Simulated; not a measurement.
# Al2O3 (R-3c): Ni_Al, q = −1

How does the lattice of Al2O3 (R-3c) respond to Ni_Al at charge −1, and which states lie at the filling edge? The model is a cell of 80 host atoms with 1 Al taken out and 1 Ni put in.

Method: plane-wave PAW DFT, PBEsol; relaxation and single points of a defect supercell at fixed charge in a uniform background.

## 1. Set-up

The cell holds 80 atoms: 31 Al, 1 Ni and 48 O. Cell: a = 10.278 Å, b = 10.278 Å, c = 10.278 Å, α = 55.3°, β = 55.3°, γ = 55.3°. It derives from Al2O3 (space group R-3c). Nearest the centre at fractional (0.426, 0.426, 0.426): Ni2 at 0.00 Å, O49 at 1.86 Å, O20 at 1.86 Å, O26 at 1.86 Å, O47 at 1.97 Å, O25 at 1.97 Å, O18 at 1.97 Å, Al1 at 2.66 Å. The cell carries charge −1.

The host's dielectric constants go in as inputs: (3.29, 3.29, 3.26) for the electrons alone, (9.66, 9.66, 11.75) with the ions, from a response run on this crystal (DFPT, PBEsol) at that run's own cell.

The cell's shortest repeat is 9.5 Å.

Spin is on, and the cell's moment is fixed at 2 μB.

## 2. Relaxing the atoms, PBEsol

Each atom starts 0.05 Å or so off its site in a random direction: a symmetric start keeps its symmetry, and would miss off-centre moves and Jahn–Teller distortions. Forces are taken at one point at (¼, ¼, ¼). The cell holds 1 electron more than the neutral one, with a uniform background that keeps it neutral on the whole. The moment is locked at 2 μB to get this spin state; other moments, where tried, are runs of their own.

qm1_M2.relax/input.yaml reads:

```yaml
crystal:
  lattice:
    - [4.77330533, 2.75586912, 8.67524507]
    - [-4.77330533, 2.75586912, 8.67524507]
    - [0.0, -5.51173823, 8.67524507]
  atoms:
    - { symbol: Al, position: [0.3239766, 0.3239766, 0.3239766] }
    - { symbol: Ni, position: [0.4260234, 0.4260234, 0.4260234], spin: 2.0 }
    - { symbol: Al, position: [0.0739766, 0.0739766, 0.0739766] }
    - { symbol: Al, position: [0.1760234, 0.1760234, 0.1760234] }
    - { symbol: O, position: [0.22208415, 0.02791585, 0.375] }
    - { symbol: O, position: [0.47208415, 0.125, 0.27791585] }
    - { symbol: O, position: [0.02791585, 0.375, 0.22208415] }
    - { symbol: O, position: [0.375, 0.22208415, 0.02791585] }
    - { symbol: O, position: [0.125, 0.27791585, 0.47208415] }
    - { symbol: O, position: [0.27791585, 0.47208415, 0.125] }
    - { symbol: Al, position: [0.3239766, 0.3239766, 0.8239766] }
    - { symbol: Al, position: [0.4260234, 0.4260234, 0.9260234] }
    - { symbol: Al, position: [0.0739766, 0.0739766, 0.5739766] }
    - { symbol: Al, position: [0.1760234, 0.1760234, 0.6760234] }
    - { symbol: O, position: [0.22208415, 0.02791585, 0.875] }
    - { symbol: O, position: [0.47208415, 0.125, 0.77791585] }
    - { symbol: O, position: [0.02791585, 0.375, 0.72208415] }
    - { symbol: O, position: [0.375, 0.22208415, 0.52791585] }
    - { symbol: O, position: [0.125, 0.27791585, 0.97208415] }
    - { symbol: O, position: [0.27791585, 0.47208415, 0.625] }
    - { symbol: Al, position: [0.3239766, 0.8239766, 0.3239766] }
    - { symbol: Al, position: [0.4260234, 0.9260234, 0.4260234] }
    - { symbol: Al, position: [0.0739766, 0.5739766, 0.0739766] }
    - { symbol: Al, position: [0.1760234, 0.6760234, 0.1760234] }
    - { symbol: O, position: [0.22208415, 0.52791585, 0.375] }
    - { symbol: O, position: [0.47208415, 0.625, 0.27791585] }
    - { symbol: O, position: [0.02791585, 0.875, 0.22208415] }
    - { symbol: O, position: [0.375, 0.72208415, 0.02791585] }
    - { symbol: O, position: [0.125, 0.77791585, 0.47208415] }
    - { symbol: O, position: [0.27791585, 0.97208415, 0.125] }
    - { symbol: Al, position: [0.3239766, 0.8239766, 0.8239766] }
    - { symbol: Al, position: [0.4260234, 0.9260234, 0.9260234] }
    - { symbol: Al, position: [0.0739766, 0.5739766, 0.5739766] }
    - { symbol: Al, position: [0.1760234, 0.6760234, 0.6760234] }
    - { symbol: O, position: [0.22208415, 0.52791585, 0.875] }
    - { symbol: O, position: [0.47208415, 0.625, 0.77791585] }
    - { symbol: O, position: [0.02791585, 0.875, 0.72208415] }
    - { symbol: O, position: [0.375, 0.72208415, 0.52791585] }
    - { symbol: O, position: [0.125, 0.77791585, 0.97208415] }
    - { symbol: O, position: [0.27791585, 0.97208415, 0.625] }
    - { symbol: Al, position: [0.8239766, 0.3239766, 0.3239766] }
    - { symbol: Al, position: [0.9260234, 0.4260234, 0.4260234] }
    - { symbol: Al, position: [0.5739766, 0.0739766, 0.0739766] }
    - { symbol: Al, position: [0.6760234, 0.1760234, 0.1760234] }
    - { symbol: O, position: [0.72208415, 0.02791585, 0.375] }
    - { symbol: O, position: [0.97208415, 0.125, 0.27791585] }
    - { symbol: O, position: [0.52791585, 0.375, 0.22208415] }
    - { symbol: O, position: [0.875, 0.22208415, 0.02791585] }
    - { symbol: O, position: [0.625, 0.27791585, 0.47208415] }
    - { symbol: O, position: [0.77791585, 0.47208415, 0.125] }
    - { symbol: Al, position: [0.8239766, 0.3239766, 0.8239766] }
    - { symbol: Al, position: [0.9260234, 0.4260234, 0.9260234] }
    - { symbol: Al, position: [0.5739766, 0.0739766, 0.5739766] }
    - { symbol: Al, position: [0.6760234, 0.1760234, 0.6760234] }
    - { symbol: O, position: [0.72208415, 0.02791585, 0.875] }
    - { symbol: O, position: [0.97208415, 0.125, 0.77791585] }
    - { symbol: O, position: [0.52791585, 0.375, 0.72208415] }
    - { symbol: O, position: [0.875, 0.22208415, 0.52791585] }
    - { symbol: O, position: [0.625, 0.27791585, 0.97208415] }
    - { symbol: O, position: [0.77791585, 0.47208415, 0.625] }
    - { symbol: Al, position: [0.8239766, 0.8239766, 0.3239766] }
    - { symbol: Al, position: [0.9260234, 0.9260234, 0.4260234] }
    - { symbol: Al, position: [0.5739766, 0.5739766, 0.0739766] }
    - { symbol: Al, position: [0.6760234, 0.6760234, 0.1760234] }
    - { symbol: O, position: [0.72208415, 0.52791585, 0.375] }
    - { symbol: O, position: [0.97208415, 0.625, 0.27791585] }
    - { symbol: O, position: [0.52791585, 0.875, 0.22208415] }
    - { symbol: O, position: [0.875, 0.72208415, 0.02791585] }
    - { symbol: O, position: [0.625, 0.77791585, 0.47208415] }
    - { symbol: O, position: [0.77791585, 0.97208415, 0.125] }
    - { symbol: Al, position: [0.8239766, 0.8239766, 0.8239766] }
    - { symbol: Al, position: [0.9260234, 0.9260234, 0.9260234] }
    - { symbol: Al, position: [0.5739766, 0.5739766, 0.5739766] }
    - { symbol: Al, position: [0.6760234, 0.6760234, 0.6760234] }
    - { symbol: O, position: [0.72208415, 0.52791585, 0.875] }
    - { symbol: O, position: [0.97208415, 0.625, 0.77791585] }
    - { symbol: O, position: [0.52791585, 0.875, 0.72208415] }
    - { symbol: O, position: [0.875, 0.72208415, 0.52791585] }
    - { symbol: O, position: [0.625, 0.77791585, 0.97208415] }
    - { symbol: O, position: [0.77791585, 0.97208415, 0.625] }
  host:
    repeats: [2, 2, 2]
    atoms:
      - { symbol: Al, position: [0.6479532, 0.6479532, 0.6479532] }
      - { symbol: Al, position: [0.8520468, 0.8520468, 0.8520468] }
      # ... 8 more atoms of the perfect host
total_charge: -1
basis:
  ecutwfc: 420
  xc_grid: 2
hamiltonian:
  xc: pbesol
  pseudopotentials: { kind: paw, paw: { folder: soft_1 }, xc_functional: pbe }
kpoints:
  mp_grid: { grid: [1, 1, 1], shift: [0.25, 0.25, 0.25] }
magnetization:
  spin_polarized: true
  initial_magnetization: 2
  spin_locking: { lock_magnetization: hard }
scf:
  occupations: { method: fixed }
  max_iter: 80
output:
  forces: true
  charged_corrections:
    epsilon: [3.29, 3.29, 3.26]
    static_epsilon: [9.66, 9.66, 11.75]
    defect_position: [0.426023, 0.426023, 0.426023]
relax:
  f_tol: 0.02
  max_steps: 80
  random_displacement: { amplitude: 0.05, seed: 1790 }
checkpoint:
  write: "../qm1_M2.relax.run"
  compress: false
  write_wavefunctions: true
  write_every: 100000
```

Run with:

```sh
> dft run input.yaml --threads 4 --pin off --max-ram 15073MiB --backend cpu --events-out ev --progress --plain --runs-dir out
```

Numbers of over 12 decimals in the logs are rounded to 6 here.

Output:

```text
[... repeated set-up lines and file paths are left out, and long positions are rounded to six places ...]
Engine: dft, aarch64-unknown-linux-gnu
Pseudopotentials: kind: paw
Pseudopotential: Al, paw, valence charge 3, recommended cutoff 420 eV (normal), soft_1/Al.paw
Pseudopotential: Ni, paw, valence charge 18, recommended cutoff 420 eV (normal), soft_1/Ni.paw
Pseudopotential: O, paw, valence charge 6, recommended cutoff 420 eV (normal), soft_1/O.paw
Functional definition: PBEsol
  exchange = pbesol_x
  correlation = pbesol_c
Crystal: 80 atoms, lattice volume = 684.717 Å³
Basis set: ecut = 420 eV, 13355 PW (Γ), exchange–correlation on 144×144×144 points (8 copies of the dense FFT grid, shifted against one another)
Bands: 281, of which v1, the nominal top of the filled ones, is band 200 counted from 1 (199 counted from 0)
Symmetry: 1 space group operations
k-points: 1
Non-local potential: Al, projectors of the file, l = 0: 2, l = 1: 2, l = 2: 1
Non-local potential: Ni, projectors of the file, l = 0: 3, l = 1: 2, l = 2: 3, l = 3: 1
Non-local potential: O, projectors of the file, l = 0: 2, l = 1: 2, l = 2: 1
PAW form: soft (Blöchl's): semilocal exchange-correlation on the pseudo side does not see the compensation charge
PAW frozen core: Al, regenerated for the run's functional, and the local potential with it (the file was generated under x = pbe(κ = 0.804, μ = 0.219515), c = pbe(β = 0.066725))
PAW frozen core: Ni, regenerated for the run's functional, and the local potential with it (the file was generated under x = pbe(κ = 0.804, μ = 0.219515), c = pbe(β = 0.066725))
PAW frozen core: O, regenerated for the run's functional, and the local potential with it (the file was generated under x = pbe(κ = 0.804, μ = 0.219515), c = pbe(β = 0.066725))
PAW one-centre angular grid: Al, 110 points (default); XC on 64 Gauss nodes
PAW one-centre angular grid: Ni, 590 points (default); XC on 64 Gauss nodes
PAW one-centre angular grid: O, 110 points (default); XC on 64 Gauss nodes
Initial density: superposition of atomic densities (chi_scale 0.1, normalization cell, long waves kept (reshape's long-wave potential 0.52 eV rms))
Starting moments: Σ|m| = 2 μB on 1 of 80 sites
Initial wavefunctions: pseudopotential atomic-orbital guess
Functional: x = pbesol(κ = 0.804, μ = 0.123457), c = pbesol(β = 0.046)
SCF iter   1: F=—  HF=-49136.933768 eV  |F-HF|=—  |Δ(HF+E_count)|=         —  Δρ=1.13e-1 (↑6.26e-2 ↓1.13e-1)  dr2=2.02e2  dr2_m=8.28e0  M=2.000 μB ∫|m|=2.090 μB  β_m=0.30  ethr=3.10e-3  ⟨swp⟩=5.5  Hψ=1689  notcnv=0  defer=156
preconditioner: auto → Resta (q_TF=auto, 2.494 Å⁻¹)  ε∞=3.4  [insulator: Δε(μ)=0.076 eV  Ē_g=18.153 eV  n_scr=174 (ndim 8)  ℏωp=28.1 eV  f_vac=0.000  ε∞_Penn≈3.4]
spin=Collinear: Resta preconditioning applied to the charge; magnetization (m = ρ↑ − ρ↓) channel mixes plain (no charge-response kernel on spin).
SCF iter   2: F=—  HF=-49100.331725 eV  |F-HF|=—  |Δ(HF+E_count)|=    3.66e1  Δρ=3.54e-2 (↑2.97e-2 ↓3.54e-2)  dr2=2.55e1  dr2_m=4.71e-1  M=2.000 μB ∫|m|=2.110 μB  β_m=0.32  ethr=3.10e-3  ⟨swp⟩=4.0  Hψ=1400  notcnv=0  defer=158
SCF iter   3: F=—  HF=-49094.515589 eV  |F-HF|=—  |Δ(HF+E_count)|=    5.82e0  Δρ=1.96e-2 (↑1.82e-2 ↓1.96e-2)  dr2=8.61e0  dr2_m=1.57e-1  M=2.000 μB ∫|m|=2.100 μB  β_m=0.44  ethr=3.10e-3  ⟨swp⟩=2.5  Hψ=989  notcnv=0  defer=157
SCF iter   4: F=—  HF=-49092.802621 eV  |F-HF|=—  |Δ(HF+E_count)|=    1.71e0  Δρ=1.27e-2 (↑8.56e-3 ↓1.27e-2)  dr2=1.38e0  dr2_m=1.07e-1  M=2.000 μB ∫|m|=2.113 μB  β_m=0.57  ethr=2.15e-3  ⟨swp⟩=3.0  Hψ=981  notcnv=0  defer=158
SCF iter   5: F=—  HF=-49092.818127 eV  |F-HF|=—  |Δ(HF+E_count)|=   1.55e-2  Δρ=4.74e-3 (↑3.24e-3 ↓4.74e-3)  dr2=2.71e-1  dr2_m=1.55e-2  M=2.000 μB ∫|m|=2.114 μB  β_m=0.58  ethr=3.45e-4  ⟨swp⟩=2.5  Hψ=984  notcnv=0  defer=158
SCF iter   6: F=—  HF=-49092.786170 eV  |F-HF|=—  |Δ(HF+E_count)|=   3.20e-2  Δρ=2.54e-3 (↑8.32e-4 ↓2.54e-3)  dr2=6.14e-2  dr2_m=5.84e-3  M=2.000 μB ∫|m|=2.113 μB  β_m=0.63  ethr=6.78e-5  ⟨swp⟩=2.5  Hψ=811  notcnv=0  defer=158
SCF iter   7: F=—  HF=-49092.777524 eV  |F-HF|=—  |Δ(HF+E_count)|=   8.65e-3  Δρ=3.88e-4 (↑3.28e-4 ↓3.88e-4)  dr2=1.59e-3  dr2_m=3.99e-4  M=2.000 μB ∫|m|=2.110 μB  β_m=0.79  ethr=1.54e-5  ⟨swp⟩=2.5  Hψ=817  notcnv=0  defer=158
SCF iter   8: F=—  HF=-49092.779183 eV  |F-HF|=—  |Δ(HF+E_count)|=   1.66e-3  Δρ=2.33e-4 (↑1.97e-4 ↓2.33e-4)  dr2=8.18e-4  dr2_m=4.12e-5  M=2.000 μB ∫|m|=2.110 μB  β_m=0.75  ethr=3.98e-7  ⟨swp⟩=2.0  Hψ=980  notcnv=0  defer=158
SCF iter   9: F=—  HF=-49092.779115 eV  |F-HF|=—  |Δ(HF+E_count)|=   6.79e-5  Δρ=6.96e-5 (↑5.06e-5 ↓6.96e-5)  dr2=7.55e-5  dr2_m=5.29e-6  M=2.000 μB ∫|m|=2.110 μB  β_m=0.73  ethr=2.05e-7  ⟨swp⟩=2.0  Hψ=774  notcnv=0  defer=158
SCF iter  10: F=-49092.779109 eV  HF=-49092.779110 eV  |F-HF|=1.40e-6  |Δ(HF+E_count)|=   4.46e-6  Δρ=2.41e-5 (↑1.90e-5 ↓2.41e-5)  dr2=8.17e-6  dr2_m=2.16e-7  M=2.000 μB ∫|m|=2.110 μB  ethr=2.50e-9  ⟨swp⟩=2.0  Hψ=1650  notcnv=0
SCF 1 converged in 10 iterations: F = -49092.779109 eV  dr2 = 8.17e-6
  greatest PAW one-centre occupation: 1.002 electrons in one spin orbital (limit 2), on the Ni atom at site 1 (counted from 0), in its partial waves of l = 1
relax step   1: F+E_penalty+E_count = -49092.77910910 eV  Δ(F+E_penalty+E_count) = +0.000e0 eV  max|allowed force component| = 2.432e0 eV/Å  Δτ_max = 0.0000 Å  (10 SCF iters, dr2 threshold 1.00e-5 eV, accepted)
[... the SCF cycles and remarks between the steps are left out from here to the last step ...]
relax step   2: F+E_penalty+E_count = -49094.55304839 eV  Δ(F+E_penalty+E_count) = -1.774e0 eV  max|allowed force component| = 1.305e0 eV/Å  Δτ_max = 0.0754 Å  (6 SCF iters, dr2 threshold 1.00e-4 eV, accepted)
relax step   3: F+E_penalty+E_count = -49095.42761689 eV  Δ(F+E_penalty+E_count) = -8.746e-1 eV  max|allowed force component| = 1.070e-1 eV/Å  Δτ_max = 0.0730 Å  (6 SCF iters, dr2 threshold 1.00e-4 eV, accepted)
relax step   4: F+E_penalty+E_count = -49095.43565124 eV  Δ(F+E_penalty+E_count) = -8.034e-3 eV  max|allowed force component| = 4.122e-2 eV/Å  Δτ_max = 0.0096 Å  (6 SCF iters, dr2 threshold 7.15e-7 eV, accepted)
SCF iter   1: F=—  HF=-49095.435754 eV  |F-HF|=—  |Δ(HF+E_count)|=         —  Δρ=1.79e-4 (↑9.69e-5 ↓1.79e-4)  dr2=3.10e-4  dr2_m=3.34e-5  M=2.000 μB ∫|m|=2.115 μB  β_m=0.30  ethr=3.48e-7  ⟨swp⟩=4.0  Hψ=1100  notcnv=0  defer=158
SCF iter   2: F=—  HF=-49095.435682 eV  |F-HF|=—  |Δ(HF+E_count)|=   7.22e-5  Δρ=1.22e-4 (↑6.47e-5 ↓1.22e-4)  dr2=1.51e-4  dr2_m=1.62e-5  M=2.000 μB ∫|m|=2.115 μB  β_m=0.62  ethr=7.76e-8  ⟨swp⟩=2.0  Hψ=586  notcnv=0  defer=154
SCF iter   3: F=—  HF=-49095.435633 eV  |F-HF|=—  |Δ(HF+E_count)|=   4.90e-5  Δρ=1.61e-5 (↑1.36e-5 ↓1.61e-5)  dr2=5.19e-6  dr2_m=4.66e-8  M=2.000 μB ∫|m|=2.115 μB  β_m=0.73  ethr=3.78e-8  ⟨swp⟩=2.0  Hψ=813  notcnv=0  defer=151
SCF iter   4: F=—  HF=-49095.436154 eV  |F-HF|=—  |Δ(HF+E_count)|=   5.21e-4  Δρ=2.03e-5 (↑1.16e-5 ↓2.03e-5)  dr2=4.45e-6  dr2_m=1.60e-7  M=2.000 μB ∫|m|=2.115 μB  β_m=0.64  ethr=1.30e-9  ⟨swp⟩=3.0  Hψ=815  notcnv=0  defer=151
SCF iter   5: F=—  HF=-49095.436153 eV  |F-HF|=—  |Δ(HF+E_count)|=   8.84e-7  Δρ=7.65e-6 (↑4.59e-6 ↓7.65e-6)  dr2=6.39e-7  dr2_m=2.19e-8  M=2.000 μB ∫|m|=2.115 μB  β_m=0.55  ethr=1.11e-9  ⟨swp⟩=3.0  Hψ=815  notcnv=0  defer=151
SCF iter   6: F=-49095.436153 eV  HF=-49095.436153 eV  |F-HF|=1.77e-9  |Δ(HF+E_count)|=   1.35e-7  Δρ=1.50e-6 (↑1.09e-6 ↓1.50e-6)  dr2=2.73e-8  dr2_m=9.92e-10  M=2.000 μB ∫|m|=2.115 μB  ethr=2.50e-11  ⟨swp⟩=2.5  Hψ=1527  notcnv=0
SCF 5 converged in 6 iterations: F = -49095.436153 eV  dr2 = 2.73e-8
relax step   5: F+E_penalty+E_count = -49095.43615292 eV  Δ(F+E_penalty+E_count) = -5.017e-4 eV  max|allowed force component| = 4.100e-3 eV/Å  Δτ_max = 0.0021 Å  (6 SCF iters, accepted)
NSCF: frozen V_eff on 1 k-points
the band table was solved once a step of the walk had ended and its energy, with any forces and stress, was formed, with the checks that follow a solve (2877 applications of the Hamiltonian). They found nothing against the state; [...]
SCF converged after 6 iterations
Stability checked in part: among states of this total moment the steps that led to this state did not find it unstable. No probe was made; neither looks for a lower state of another moment (fixed_total_moment; see scf.lower_state_search)
Magnetization: 2.0000 μB (201.0000 up, 199.0000 down)
Absolute magnetization: 2.1112 μB (∫|ρ↑−ρ↓|, with the PAW one-centre terms)
Spin contamination: 0.0027 ħ² per cell (⟨S²⟩ above its minimum at these occupations)
Per-site moments (μB) at R_I (Å): [(-0.000599353, 0.779370), (1.513518, 0.812108), (2.010931326425425e-5, 0.767213), [... 77 left out ...]
Free energy (F): -49095.436153 eV
Harris-Foulkes:  -49095.436153 eV  (|F-HF|=1.77e-9)
Internal energy: -49095.436153 eV  (E = F + TS)
E sigma→0 (E₀):  -49095.436153 eV
Fermi energy:    9.679983 (↑ 9.679983, ↓ 9.634482) eV
--- Per-component energies (eV) ---
  E_band       = 60.490595
  E_kinetic    = 9417.195705
  E_local      = -20802.548185  (includes V_loc(G=0)·N_el)
  E_nonlocal   = 2713.154254
  E_hartree    = 8547.206032
  E_xc         = -4760.981228
  E_vxc        = -5538.336744  (∫ρ·V_xc dr)
  E_paw        = -23348.526552  (= ΣΔE_a)
  E_vpaw       = -2823.431426  (= ΣTr[D̂ρ^β])
  E_aug_tail   = 0.038990  (compensation charges beyond the density's cutoff)
  E_ewald      = -20863.459588
  E_core_change = 2.484420  (= ΣΔE_core)
  E_smearing   = -0.000000  (= −TS)
  E_closure    = 0.000000  (closes the sum)
  E_deformation_potential = -18.628271  (in the stress; not in F)
  Σ components = -49095.436153   (vs F -49095.436153, Δ=0.00e0)
--- Forces (eV/Å), atoms counted from 1 ---
  atom   1  Al     0.00031029    -0.00036268     0.00164044
  atom   2  Ni    -0.00066927     0.00053928    -0.00409804
  [... 15 atoms left out ...]
  atom  18  O      0.00061479    -0.00122525     0.00119445
  [... 1 atom left out ...]
  atom  20  O      0.00136232     0.00198973     0.00285864
  [... 4 atoms left out ...]
  atom  25  O     -0.00100976    -0.00013785     0.00078689
  atom  26  O      0.00077734    -0.00116234     0.00213478
  [... 20 atoms left out ...]
  atom  47  O      0.00012935     0.00117543     0.00181288
  [... 1 atom left out ...]
  atom  49  O     -0.00136211     0.00010242     0.00356826
  [... 3 atoms left out ...]
  atom  53  Al    -0.00131750     0.00079666    -0.00090764
  [... 9 atoms left out ...]
  atom  63  Al    -0.00050489    -0.00111839    -0.00094878
  [... 17 atoms left out ...]
  max |Σ_I F_I| component: 1.70e-4 eV/Å
--- Charged-cell corrections in eV (Makov–Payne, q = -1.000 e, ε = [9.660, 9.660, 11.750]) ---
  F (periodic)     = -49095.436153  (uncorrected; the corrections below are reported, never added to it)
  E_corr1          = +0.228800  (monopole, q²α_M/2ε̄L, of the cell on which ε is isotropic)
  F Makov-Payne    = -49095.207353  (F + E_corr1; no measured alignment; for a localised charge, not one spread in a band: unchecked)
  no potential alignment in this run, which stands beside a crystal: run the host's input off dft write-host-input, and read the two finished runs by dft place-levels (neither reads a slab, a wire or a sheet, whose cell leaves a vacuum)
--- Band table (eV) ---
  k-point 0 ↑: bands = ["-93.6596", "-54.2273", "-54.2272", "-54.1637", [... 273 left out ...] "20.7444", "20.7584", "20.7852", "20.8125"]
  k-point 0 ↓: bands = ["-91.6897", "-52.2952", "-52.2952", "-52.2721", [... 273 left out ...] "20.7484", "20.7667", "20.7972", "20.8211"]
--- Relaxed structure (5 steps of the walk, 5 accepted, 0 SCFs on fresh bases) ---
  F+E_penalty+E_count = -49095.43615292 eV   max|allowed force component| = 4.100e-3 eV/Å
  atoms:
    - { symbol: Al, position: [0.326018, 0.326660, 0.326198] }
    - { symbol: Ni, position: [0.426293, 0.426928, 0.426483] }
    [... 15 atoms left out ...]
    - { symbol: O, position: [0.373878, 0.213123, 0.530500] }
    [... 1 atom left out ...]
    - { symbol: O, position: [0.266678, 0.475597, 0.636755] }
    [... 4 atoms left out ...]
    - { symbol: O, position: [0.212483, 0.530965, 0.374058] }
    - { symbol: O, position: [0.474960, 0.637204, 0.266873] }
    [... 20 atoms left out ...]
    - { symbol: O, position: [0.530320, 0.374516, 0.212661] }
    [... 1 atom left out ...]
    - { symbol: O, position: [0.636562, 0.267326, 0.475136] }
    [... 3 atoms left out ...]
    - { symbol: Al, position: [0.572491, 0.078989, 0.571812] }
    [... 9 atoms left out ...]
    - { symbol: Al, position: [0.571631, 0.573125, 0.078538] }
    [... 17 atoms left out ...]
```

Wall time 1.9 min (4 threads of Arm Neoverse V1, shared host); peak memory 2.4 GiB; 7.3 min of CPU time.

Relaxation path:

```
step  energy less that of the first step (eV)  largest force component (eV/Å)
   1                                   0.0000                          2.4322
   2                                  -1.7739                          1.3048
   3                                  -2.6485                          0.1070
   4                                  -2.6565                          0.0412
   5                                  -2.6570                          0.0041
```

The atoms that moved most (Å, from the sites as typed, ahead of the random displacement, the mean shift of all atoms taken out):

```
atom      dx      dy      dz  length
 O20  -0.067  -0.087   0.034   0.115
 O49   0.109  -0.015   0.034   0.115
 O26  -0.041   0.102   0.034   0.115
 O47   0.017   0.056  -0.066   0.089
 O18   0.040  -0.043  -0.066   0.089
 O25  -0.057  -0.014  -0.066   0.089
 Al1   0.000   0.000   0.059   0.059
Al63  -0.004  -0.035   0.011   0.037
```

The largest force component ends at 0.0041 eV/Å, within the tolerance of 0.02 eV/Å. The energy fell by 2.66 eV, counted from the randomly displaced start.

Neighbours of Ni2 at the end:

| atom | distance (Å) |
| --- | --- |
| O49 | 1.969 |
| O20 | 1.969 |
| O26 | 1.969 |
| O18 | 2.069 |
| O25 | 2.069 |
| O47 | 2.069 |
| Al1 | 2.610 |
| Al53 | 2.765 |
| Al33 | 2.765 |
| Al63 | 2.765 |

[end of part 1 of 2]

[Logs are printed without paths, hosts, clocks, repeated set-up lines and the standing remarks that a program may print on its own settings, such as how far it seeks lower states.]

[Hosts, paths, dates, database ids (printed as entryN), source tags and the programs' standing remarks are cut or masked in the printed files.]

[A defect's name tells the site on which it was built; relaxed atoms can leave that site.]

[For some hosts the program warned that the k-mesh of the response run may be too coarse for force constants and the static dielectric constant; such warnings are not shown here.]
